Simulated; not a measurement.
**A convergence test on SrZrS3 (Pnma): k mesh of the density**

Wanted: the cheapest k mesh of the density that holds the LDA gap of SrZrS3 (Pnma).

Main program and level: unnamed code; DFT, LDA, plane waves, PAW.

## (1) The starting structure

It takes space group Pnma (No. 62, orthorhombic). The conventional cell has a = 7.103 Å, b = 9.758 Å, c = 6.731 Å, α = 90.00°, β = 90.00°, γ = 90.00°. Nearest to Sr lie 8 S at 2.96 to 3.38 Å. Nearest to Zr lie 6 S at 2.53 to 2.56 Å. Nearest to S lie 2 Zr at 2.53 Å and 2 Sr at 2.96 to 2.97 Å. Nearest to S lie 2 Zr at 2.54 to 2.56 Å and 3 Sr at 3.00 to 3.38 Å. Farther neighbours and most contacts between anions are not listed.

Geometry: measured lattice cell, ions relaxed with LDA; the structure entry is the Materials Project's. The runs that relaxed it are not among those shown. The default PAW set here is soft_2. Its files were made with PBE.

## (2) k mesh of the density: 2×1×2

input.yaml

```yaml
crystal:
  lattice:
    - [7.103, 0.0, 0.0]
    - [0.0, 9.758, 0.0]
    - [0.0, 0.0, 6.731]
  atoms:
    - { symbol: Sr, position: [0.0807734878, 0.25, 0.4749540424] }
    - { symbol: Sr, position: [0.4192265122, 0.75, 0.9749540424] }
    - { symbol: Sr, position: [0.5807734878, 0.25, 0.0250459576] }
    - { symbol: Sr, position: [0.9192265122, 0.75, 0.5250459576] }
    - { symbol: Zr, position: [0.0, 0.0, 0.0] }
    - { symbol: Zr, position: [0.5, 0.0, 0.5] }
    - { symbol: Zr, position: [0.5, 0.5, 0.5] }
    - { symbol: Zr, position: [0.0, 0.5, 0.0] }
    - { symbol: S, position: [0.5196191056, 0.75, 0.4027317532] }
    - { symbol: S, position: [0.9803808944, 0.25, 0.9027317532] }
    - { symbol: S, position: [0.0196191056, 0.75, 0.0972682468] }
    - { symbol: S, position: [0.4803808944, 0.25, 0.5972682468] }
    - { symbol: S, position: [0.3026785416, 0.0502321797, 0.1933251528] }
    - { symbol: S, position: [0.1973214584, 0.9497678203, 0.6933251528] }
    - { symbol: S, position: [0.8026785416, 0.4497678203, 0.3066748472] }
    - { symbol: S, position: [0.6973214584, 0.5502321797, 0.8066748472] }
    - { symbol: S, position: [0.3026785416, 0.4497678203, 0.1933251528] }
    - { symbol: S, position: [0.1973214584, 0.5502321797, 0.6933251528] }
    - { symbol: S, position: [0.8026785416, 0.0502321797, 0.3066748472] }
    - { symbol: S, position: [0.6973214584, 0.9497678203, 0.8066748472] }
kpoints:
  mp_grid: { grid: [2, 1, 2] }
  band_path:
    path:
      - [0.0, 0.0, 0.0]
      - [0.5, 0.0, 0.0]
      - [0.5, 0.5, 0.0]
      - [0.0, 0.5, 0.0]
      - [0.0, 0.0, 0.5]
      - [0.5, 0.0, 0.5]
      - [0.5, 0.5, 0.5]
      - [0.0, 0.5, 0.5]
    npoints: 1
hamiltonian:
  xc: lda
scf:
  occupations: { method: fixed }
  n_extra_bands: 10
output:
  eigenvalues: true
  write_density: true
  write_potential: true
  elf: true
  volumetric_format: npy
```

Launch:

```
$ dft run input.yaml --threads 3 --pin off --max-ram 92160MiB --backend cuda --events-out ev --progress --plain --runs-dir out --devices 1 --max-vram 13GiB
```

Numbers of over 12 decimals in the logs are rounded to 6 here.

What it wrote:

```text
scf.n_extra_bands = 10 over 80 filled bands (N_el = 160.0): the run solves 90 bands
GPUs: using 1 of 1 available (devices: 1).
Engine: dft, x86_64-unknown-linux-gnu
Pseudopotentials: kind: paw
Pseudopotential: Sr, paw, valence charge 10, recommended cutoff 420 eV (normal), Sr.paw
Pseudopotential: Zr, paw, valence charge 12, recommended cutoff 420 eV (normal), Zr.paw
Pseudopotential: S, paw, valence charge 6, recommended cutoff 420 eV (normal), S.paw
Functional definition: SPW92
  exchange = slater_x
  correlation = pw_c
concurrent solve slots: 2 of 3 are kept, ahead of what memory takes: no pass of the eigensolver takes more rounds on 2
device memory: the entry about to start is reckoned to put 4.5 GiB on a device that reports 55.2 GiB free (of which the cap on the GPU budget leaves the run 13.0 GiB)
GPU FFT provider: cuFFT
GPU libraries: cuBLAS 13.8.2, cuFFT 12.4.0, cuSOLVER 12.3.4
Crystal: 20 atoms, lattice volume = 466.533 Å³
Basis set: ecut = 420 eV, 9129 PW (Γ)
Bands: 90, of which v1, the nominal top of the filled ones, is band 80 counted from 1 (79 counted from 0)
Symmetry: 8 space group operations
Space group: Pnma (ITA 62), of the structure as read, at distance tolerance 7.8e-5 Å
k-points: 4
Non-local potential: Sr, projectors of the file, l = 0: 3, l = 1: 2, l = 2: 2
Non-local potential: Zr, projectors of the file, l = 0: 3, l = 1: 2, l = 2: 2, l = 3: 2
Non-local potential: S, projectors of the file, l = 0: 2, l = 1: 2, l = 2: 2
PAW form: soft (Blöchl's): semilocal exchange-correlation on the pseudo side does not see the compensation charge
PAW frozen core: Sr, regenerated for the run's functional, and the local potential with it (the file was generated under x = pbe(κ = 0.804, μ = 0.219515), c = pbe(β = 0.066725))
PAW frozen core: Zr, regenerated for the run's functional, and the local potential with it (the file was generated under x = pbe(κ = 0.804, μ = 0.219515), c = pbe(β = 0.066725))
PAW frozen core: S, regenerated for the run's functional, and the local potential with it (the file was generated under x = pbe(κ = 0.804, μ = 0.219515), c = pbe(β = 0.066725))
PAW one-centre angular grid: Sr, 110 points (default); XC on 64 Gauss nodes
PAW one-centre angular grid: Zr, 590 points (default); XC on 64 Gauss nodes
PAW one-centre angular grid: S, 110 points (default); XC on 64 Gauss nodes
Initial density: superposition of atomic densities (neutral atoms: chi_scale 0, normalization atom), corrected by the library's trained network
Initial wavefunctions: pseudopotential atomic-orbital guess
GPU buffer pool allocated for 155520 grid points (all kernels)
GPU transforms: local potential and band sums: pruned to the plane-wave sphere, on 48×72×45
Functional: x = slater, c = lda
SCF iter   1: F=—  HF=-40558.336314 eV  |F-HF|=—  |Δ(HF+E_count)|=         —  Δρ=6.50e-3  dr2=2.21e-1  ethr=1.77e-3  ⟨swp⟩=5.0  Hψ=1495  notcnv=0  defer=25
preconditioner: auto → Resta (q_TF=auto, 2.283 Å⁻¹)  ε∞=5.6  [insulator: Δε(μ)=0.938 eV  Ē_g=8.773 eV  n_scr=98 (ndim 8)  ℏωp=18.8 eV  f_vac=0.002  ε∞_Penn≈5.6]
SCF iter   2: F=—  HF=-40558.292126 eV  |F-HF|=—  |Δ(HF+E_count)|=   4.42e-2  Δρ=3.16e-3  dr2=3.77e-2  ethr=1.38e-4  ⟨swp⟩=2.0  Hψ=575  notcnv=0  defer=31
SCF iter   3: F=—  HF=-40558.282976 eV  |F-HF|=—  |Δ(HF+E_count)|=   9.15e-3  Δρ=1.09e-3  dr2=6.27e-3  ethr=2.35e-5  ⟨swp⟩=2.8  Hψ=538  notcnv=0  defer=32
SCF iter   4: F=—  HF=-40558.281464 eV  |F-HF|=—  |Δ(HF+E_count)|=   1.51e-3  Δρ=1.96e-4  dr2=2.56e-4  ethr=3.92e-6  ⟨swp⟩=2.0  Hψ=479  notcnv=0  defer=32
SCF iter   5: F=—  HF=-40558.282057 eV  |F-HF|=—  |Δ(HF+E_count)|=   5.93e-4  Δρ=7.19e-5  dr2=3.24e-5  ethr=1.60e-7  ⟨swp⟩=2.0  Hψ=630  notcnv=0  defer=22
SCF iter   6: F=—  HF=-40558.281863 eV  |F-HF|=—  |Δ(HF+E_count)|=   1.94e-4  Δρ=1.53e-5  dr2=2.23e-6  ethr=2.03e-8  ⟨swp⟩=2.0  Hψ=532  notcnv=0  defer=18
SCF iter   7: F=-40558.281863 eV  HF=-40558.281863 eV  |F-HF|=1.51e-8  |Δ(HF+E_count)|=   9.19e-8  Δρ=3.49e-6  dr2=9.37e-8  ethr=6.25e-11  ⟨swp⟩=10.5  Hψ=1988  notcnv=0
SCF 1 converged in 7 iterations: F = -40558.281863 eV  dr2 = 9.37e-8
[...]
device memory: the entry about to start is reckoned to put 4.3 GiB on a device that reports 55.2 GiB free (of which the cap on the GPU budget leaves the run 13.0 GiB)
NSCF: frozen V_eff on 8 k-points
SCF converged after 7 iterations
Free energy (F): -40558.281863 eV
Harris-Foulkes:  -40558.281863 eV  (|F-HF|=1.51e-8)
Internal energy: -40558.281863 eV  (E = F + TS)
E sigma→0 (E₀):  -40558.281863 eV
Fermi energy:    6.999011 eV
--- Per-component energies (eV) ---
  E_band       = -981.962959
  E_kinetic    = 3607.765821
  E_local      = -7413.480155  (includes V_loc(G=0)·N_el)
  E_nonlocal   = 1500.902611
  E_hartree    = 2182.828891
  E_xc         = -2492.021708
  E_vxc        = -2473.616617  (∫ρ·V_xc dr)
  E_paw        = -28607.418446  (= ΣΔE_a)
  E_vpaw       = -569.196154  (= ΣTr[D̂ρ^β])
  E_aug_tail   = 0.000100  (compensation charges beyond the density's cutoff)
  E_ewald      = -9341.355494
  E_core_change = 4.496516  (= ΣΔE_core)
  E_smearing   = -0.000000  (= −TS)
  E_closure    = -0.000000  (closes the sum)
  Σ components = -40558.281863   (vs F -40558.281863, Δ=0.00e0)
--- Band table (eV) ---
  k-point 0: bands = [... 76 lower, 6.7106, 6.9473, 6.9498, 6.9990, 8.0122, 8.0415, 8.1324, 8.2778, ... 6 higher]
  k-point 1: bands = [... 76 lower, 6.3559, 6.3559, 6.5567, 6.5567, 9.0443, 9.0443, 9.0459, 9.0459, ... 6 higher]
  k-point 2: bands = [... 76 lower, 6.4585, 6.4585, 6.6441, 6.6441, 8.9775, 8.9775, 9.0256, 9.0256, ... 6 higher]
  k-point 3: bands = [... 76 lower, 6.6438, 6.6438, 6.6899, 6.6899, 8.0580, 8.0580, 9.0767, 9.0767, ... 6 higher]
```

Elapsed: 5.7 s, on 1 × NVIDIA H100 80GB HBM3 (shared by 6 runs) with 3 threads of AMD EPYC 7R13 (Zen 3), shared host; peak memory 1.1 GiB; 4.5 s of CPU time.

The column dr2 measures how far the density is from self-consistency, as an energy; F and HF (Harris–Foulkes) agree once it is small.

Numbers from this step:

* gap: 1.013 eV
* valence top at: Γ
* conduction bottom at: Γ
* least direct gap: 1.013 eV

The gap is direct, at Γ.

## (3) k mesh of the density: 2×2×2

input.yaml, as its differences from that of step 2:

```diff
@@ -27,3 +27,3 @@
 kpoints:
-  mp_grid: { grid: [2, 1, 2] }
+  mp_grid: { grid: [2, 2, 2] }
   band_path:
```

What it wrote:

```text
[...]
GPUs: using 1 of 1 available (devices: 1).
[...]
GPU FFT provider: cuFFT
GPU libraries: cuBLAS 13.8.2, cuFFT 12.4.0, cuSOLVER 12.3.4
Crystal: 20 atoms, lattice volume = 466.533 Å³
Basis set: ecut = 420 eV, 9129 PW (Γ)
Bands: 90, of which v1, the nominal top of the filled ones, is band 80 counted from 1 (79 counted from 0)
[... 1 set-up line as in the run before ...]
[...]
k-points: 8
[...]
--- Band table (eV; the first three rows and the last of 8) ---
  k-point 0: bands = [... 76 lower, 6.7514, 6.9490, 6.9554, 6.9909, 8.0409, 8.0819, 8.1760, 8.3174, ... 6 higher]
  k-point 1: bands = [... 76 lower, 6.3534, 6.3534, 6.5714, 6.5714, 9.0792, 9.0792, 9.0817, 9.0817, ... 6 higher]
  k-point 2: bands = [... 76 lower, 6.6842, 6.6842, 6.7397, 6.7397, 8.2106, 8.2106, 8.9098, 8.9098, ... 6 higher]
  k-point 7: bands = [... 76 lower, 6.4745, 6.4745, 6.4745, 6.4745, 8.9922, 8.9922, 8.9922, 8.9922, ... 6 higher]
[key lines of the parts left out:]
SCF converged after 7 iterations
Free energy (F): -40558.738258 eV
Fermi energy:    6.990863 eV
```

It took 7.3 s on 1 × NVIDIA H100 80GB HBM3 (shared by 6 runs) with 3 threads; peak memory 1.1 GiB.

This step gave:

- gap: 1.050 eV
- valence top at: Γ
- conduction bottom at: Γ
- least direct gap: 1.050 eV

The gap is 1.050 eV, +0.037 eV from the run before at this level.

## (4) k mesh of the density: 4×2×4 (the default)

input.yaml, as its differences from that of step 3:

```diff
@@ -27,14 +27,10 @@
 kpoints:
-  mp_grid: { grid: [2, 2, 2] }
+  mp_grid: { grid: [4, 2, 4] }
   band_path:
     path:
-      - [0.0, 0.0, 0.0]
-      - [0.5, 0.0, 0.0]
-      - [0.5, 0.5, 0.0]
-      - [0.0, 0.5, 0.0]
-      - [0.0, 0.0, 0.5]
-      - [0.5, 0.0, 0.5]
-      - [0.5, 0.5, 0.5]
-      - [0.0, 0.5, 0.5]
-    npoints: 1
+      - [[0.0, 0.0, 0.0], [0.5, 0.0, 0.0], [0.5, 0.5, 0.0], [0.0, 0.5, 0.0], [0.0, 0.0, 0.0], [0.0, 0.0, 0.5], [0.5, 0.0, 0.5], [0.5, 0.5, 0.5], [0.0, 0.5, 0.5], [0.0, 0.0, 0.5]]
+      - [[0.5, 0.0, 0.0], [0.5, 0.0, 0.5]]
+      - [[0.0, 0.5, 0.0], [0.0, 0.5, 0.5]]
+      - [[0.5, 0.5, 0.0], [0.5, 0.5, 0.5]]
+    npoints: 10
 hamiltonian:
@@ -42,3 +38,3 @@
 scf:
-  occupations: { method: fixed }
+  occupations: { method: fermi_dirac, width: 0.02 }
   n_extra_bands: 10
```

What it wrote:

```text
[...]
GPUs: using 1 of 1 available (devices: 1).
[...]
GPU FFT provider: cuFFT
GPU libraries: cuBLAS 13.8.2, cuFFT 12.4.0, cuSOLVER 12.3.4
Crystal: 20 atoms, lattice volume = 466.533 Å³
Basis set: ecut = 420 eV, 9129 PW (Γ)
Bands: 90, of which v1, the nominal top of the filled ones, is band 80 counted from 1 (79 counted from 0)
[... 1 set-up line as in the run before ...]
[...]
k-points: 18 of 32
[...]
--- Band table (eV; the first three rows and the last of 18) ---
  k-point 0: bands = [... 76 lower, 6.7329, 6.9386, 6.9439, 6.9834, 8.0655, 8.1033, 8.2003, 8.3421, ... 6 higher]
  k-point 1: bands = [... 76 lower, 6.5025, 6.5857, 6.6454, 6.6848, 8.4663, 8.4744, 8.5212, 8.6924, ... 6 higher]
  k-point 2: bands = [... 76 lower, 6.3459, 6.3459, 6.5570, 6.5570, 9.0961, 9.0961, 9.0979, 9.0979, ... 6 higher]
  k-point 17: bands = [... 76 lower, 6.4691, 6.4691, 6.4691, 6.4691, 9.0113, 9.0113, 9.0113, 9.0113, ... 6 higher]
[key lines of the parts left out:]
SCF converged after 8 iterations
Free energy (F): -40558.969689 eV
Fermi energy:    7.521928 eV
```

The job ended after 17 s (1 × NVIDIA H100 80GB HBM3 (shared by 6 runs) with 3 threads; peak memory 1.3 GiB).

This step gave:

* gap: 1.082 eV
* valence top at: Γ
* conduction bottom at: Γ
* least direct gap: 1.082 eV

The gap is 1.082 eV, +0.032 eV from the run before at this level.

## (5) k mesh of the density: 6×4×6

input.yaml, the sections that differ from step 4:

```yaml
kpoints:
  mp_grid: { grid: [6, 4, 6] }
  band_path:
    path:
      - [0.0, 0.0, 0.0]
      - [0.5, 0.0, 0.0]
      - [0.5, 0.5, 0.0]
      - [0.0, 0.5, 0.0]
      - [0.0, 0.0, 0.5]
      - [0.5, 0.0, 0.5]
      - [0.5, 0.5, 0.5]
      - [0.0, 0.5, 0.5]
    npoints: 1
scf:
  occupations: { method: fixed }
  n_extra_bands: 10
output:
  eigenvalues: true
# crystal, hamiltonian: as in step 4
```

What it wrote:

```text
[...]
GPUs: using 1 of 1 available (devices: 1).
[...]
GPU FFT provider: cuFFT
GPU libraries: cuBLAS 13.8.2, cuFFT 12.4.0, cuSOLVER 12.3.4
Crystal: 20 atoms, lattice volume = 466.533 Å³
Basis set: ecut = 420 eV, 9129 PW (Γ)
Bands: 90, of which v1, the nominal top of the filled ones, is band 80 counted from 1 (79 counted from 0)
[... 1 set-up line as in the run before ...]
[...]
k-points: 48 of 144
[...]
--- Band table (eV; the first three rows and the last of 48) ---
  k-point 0: bands = [... 76 lower, 6.7330, 6.9372, 6.9426, 6.9818, 8.0695, 8.1072, 8.2043, 8.3464, ... 6 higher]
  k-point 1: bands = [... 76 lower, 6.4586, 6.6697, 6.7804, 6.8273, 8.2755, 8.2927, 8.3693, 8.5177, ... 6 higher]
  k-point 2: bands = [... 76 lower, 6.4876, 6.5309, 6.5367, 6.6003, 8.6717, 8.7048, 8.7059, 8.9014, ... 6 higher]
  k-point 47: bands = [... 76 lower, 6.4671, 6.4671, 6.4671, 6.4671, 9.0136, 9.0136, 9.0136, 9.0136, ... 6 higher]
[key lines of the parts left out:]
SCF converged after 8 iterations
Free energy (F): -40559.005003 eV
Fermi energy:    6.981816 eV
```

Elapsed: 15 s, on 1 × NVIDIA H100 80GB HBM3 (shared by 6 runs) with 3 threads; peak memory 1.1 GiB; 21 s of CPU time.

Numbers from this step:

```
gap                  : 1.088 eV
valence top at       : Γ
conduction bottom at : Γ
least direct gap     : 1.088 eV
```

The gap is 1.088 eV, +0.006 eV from the run before at this level.

## (6) The series

Differences are against the last row; a negative gap means that bands overlap, and a run with a band path holds that path's time. Times are wall times on 1 × NVIDIA H100 80GB HBM3 (shared by 6 runs) with 3 threads of AMD EPYC 7R13 (Zen 3), shared host, good to a factor of about two.

| k mesh of the density | gap (eV) | direct gap (eV) | gap error (eV) | energy error (meV/atom) | irreducible k | time |
| --- | --- | --- | --- | --- | --- | --- |
| 2×1×2 | 1.013 | 1.013 | −0.074 | +36.2 | 4 | 5.7 s |
| 2×2×2 | 1.050 | 1.050 | −0.038 | +13.3 | 8 | 7.3 s |
| 4×2×4 | 1.082 | 1.082 | −0.006 | +1.8 | 18 | 17 s |
| 6×4×6 | 1.088 | 1.088 | +0.000 | +0.0 | 48 | 15 s |

## (7) Results

- 2×1×2: 1.013 eV
- 2×2×2: 1.050 eV
- 4×2×4: 1.082 eV
- 6×4×6: 1.088 eV

What this shows: The gap holds to 0.02 eV from 4×2×4 on. At 2×1×2 the gap is off by −0.074 eV and the energy by +36 meV/atom. The gap is read over the mesh and added points near the edges, so meshes differ mainly through the density and, for a hybrid, the exchange operator.

[Paths, hosts, dates, memory and timing lines, banners, echoed tables and standing remarks are left out of the program output.]

[Logs are printed without paths, hosts, clocks, repeated set-up lines and the standing remarks that a program may print on its own settings, such as how far it seeks lower states.]

[Runs of the session that timed out or met a known fault of the program may be left out.]

[Cells called generated may have been cut or substituted from an entry of the Crystallography Open Database or the Materials Project.]

[Hosts, paths, dates, database ids (printed as entryN), source tags and the programs' standing remarks are cut or masked in the printed files.]
